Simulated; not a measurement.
# CoSi2 (Fm-3m): modes against uniaxial strain along [001], part 2 of 2

Aim: how do the optical modes of CoSi2 (Fm-3m) shift and split under this strain?

DFT PBEsol, scalar-relativistic, plane waves, PAW; PAW set soft_1.

So far, highest optical mode at the zone centre (no LO-TO term) (cm⁻¹): step 4 (modes at rest) 343; step 6 (strain 4 %) 354.

The database entry behind the starting cell differs from later determinations by our own check (0.1 to 0.3 % short, probably kX units), so it need not match the best structure at ambient conditions.

## (8) Zone-centre modes of the member: uniaxial strain of -4 % along [001] (continued)

Patterns of degenerate modes are one choice out of their space. Modes at Γ, with each element's share of the kinetic energy:

```
mode  frequency (cm⁻¹)  symmetry  Si %  Co %
   1               0.0  acoustic    49    51
   2               0.0  acoustic    49    51
   3               0.0  acoustic    49    51
   4             324.2        Eg   100     0
   5             324.2        Eg   100     0
   6             348.8        Eu    51    49
   7             348.8        Eu    51    49
   8             350.8       A2u    51    49
   9             400.9       B1g   100     0
```

Displacements in mode 4 (324.2 cm⁻¹), the largest set to 1:
```
Si1 -1.00  0.00  0.00
Si2  1.00  0.00  0.00
Co3  0.00  0.00  0.00
```

Displacements in mode 6 (348.8 cm⁻¹), the largest set to 1:
```
Si1 -1.00  0.00  0.00
Si2 -1.00  0.00  0.00
Co3  0.95  0.00  0.00
```

The lowest optical mode is real, 324 cm⁻¹, and the highest lies at 400.9 cm⁻¹.

For the highest optical mode at the zone centre (no LO-TO term), step 4 gave 343 cm⁻¹; this run, with strain -4 %, gives 401 cm⁻¹ (+17 %).

## (9) All members side by side

The members are set side by side, also those not shown above.

Stress is positive in compression; energies are extrapolated to zero smearing, and E0 is that at rest; the edges not held and the atoms are relaxed in each cell; all runs use 16×16×16 k points and Methfessel-Paxton smearing of 0.2 eV. State of the crystal along the series:

```
strain (%)  stress along the axis (GPa)  free strain along [100] (%)  free strain along [010] (%)  E - E0 (meV/atom)
        -4                        6.848                         1.54                         1.54               10.2
        -3                        4.864                        1.153                        1.153              5.516
        -2                        3.084                        0.766                        0.766              2.365
        -1                        1.473                       0.3815                       0.3815             0.5708
         0                      9.39e-5                            0                            0                  0
         1                       -1.351                      -0.3776                      -0.3776             0.5342
         2                       -2.598                      -0.7498                      -0.7498              2.071
         3                        -3.76                       -1.117                       -1.117              4.519
         4                       -4.869                       -1.477                       -1.477              7.807
```

Optical modes are counted from below at rest and tracked from member to member by their patterns, and modes that stay within 0.3 cm⁻¹ of each other stand once; labels, where given, are those at rest, then, where named, those of the strained cell; the edges not held and the atoms are relaxed in each cell; all runs use 16×16×16 k points and Methfessel-Paxton smearing of 0.2 eV. Optical modes along the series:

```
strain (%)  optical mode 1 T2g single part (cm⁻¹)  optical mode 2 T2g to Eg pair part (cm⁻¹)  optical mode 3 T1u to A2u single part (cm⁻¹)  optical mode 4 T1u to Eu pair part (cm⁻¹)
        -4                                  400.9                                      324.2                                         350.8                                      348.8
        -3                                  385.6                                      328.3                                           349                                      347.5
        -2                                  370.9                                      332.7                                         347.1                                      346.1
        -1                                  356.3                                      337.4                                         345.2                                      344.7
         0                                  342.1                                      342.1                                         343.2                                      343.2
         1                                  328.9                                      346.2                                         341.3                                      341.7
         2                                  317.9                                      349.6                                         339.2                                      340.2
         3                                  309.5                                      352.3                                         337.1                                      338.6
         4                                  303.2                                      354.3                                         334.7                                      336.9
```

Value and slope at zero strain of a cubic (a lower polynomial where under five rows exist) through the rows within 2 % of rest. Slopes at rest:

```
                                 mode  frequency (cm⁻¹)  shift per percent of strain (cm⁻¹)  shift per GPa of compressive stress (cm⁻¹)
       optical mode 1 T2g single part               342                              -13.85                                        9.83
   optical mode 2 T2g to Eg pair part               342                                4.47                                       -3.17
optical mode 3 T1u to A2u single part             343.2                               -1.94                                        1.38
   optical mode 4 T1u to Eu pair part             343.2                               -1.46                                        1.04
```

## (10) Outcome

```
members                                                          : 9
highest optical mode at the zone centre (no LO-TO term), at rest : 343.2 cm⁻¹
Young’s modulus along [001]                                      : 141 GPa
optical mode 1 T2g single part, shift per percent                : -13.85 cm⁻¹
optical mode 2 T2g to Eg pair part, shift per percent            : 4.47 cm⁻¹
optical mode 3 T1u to A2u single part, shift per percent         : -1.94 cm⁻¹
optical mode 4 T1u to Eu pair part, shift per percent            : -1.46 cm⁻¹
```

In words: The stress changes by 1.41 GPa for each percent, a Young’s modulus of 141 GPa along [001]. For each percent the free edge responds with -0.38 %. The strain lowers the symmetry: the level at 343.2 cm⁻¹ splits, into 350.8 and 348.8 cm⁻¹ at -4 %. The fastest shift in the table of slopes is -13.8 cm⁻¹ for each percent (optical mode 1 T2g single part), or 9.8 cm⁻¹ for each GPa of compressive stress. For small strain, the measured shift of a line that Raman or infrared light can see, divided by its slope, estimates the stress, if the state of stress is of this kind. These are harmonic frequencies at zero temperature: anharmonic shifts, linewidths and thermal expansion are left out. With no gap, or one that is small against the smearing, the frequencies hang on the k mesh and the smearing, most of all near Kohn anomalies. The runs are without spin polarisation, although the cell has an odd electron count. The PAW files were made for PBE; the program adapts parts of them to the functional of the run, but their partial waves stay those of PBE, an approximation that was not tested in this session. Only the zone centre was solved, so an instability at another wavevector cannot show here.

Measured cost of this study's runs, whether or not they are used above (PBEsol, CoSi2, 3 atoms, k-mesh 16×16×16, cutoff 420 eV), all on 4 threads of Intel Xeon at 2.50GHz (Skylake/Cascade Lake), shared host:

| run | runs | wall time |
| --- | --- | --- |
| cell relaxation | 6 | 34 to 45 s each |
| DFPT phonons | 7 | 96 s to 1.9 min each |

[Logs are printed without paths, hosts, clocks, repeated set-up lines and the standing remarks that a program may print on its own settings, such as how far it seeks lower states.]

[Hosts, paths, dates, database ids (printed as entryN), source tags and the programs' standing remarks are cut or masked in the printed files.]
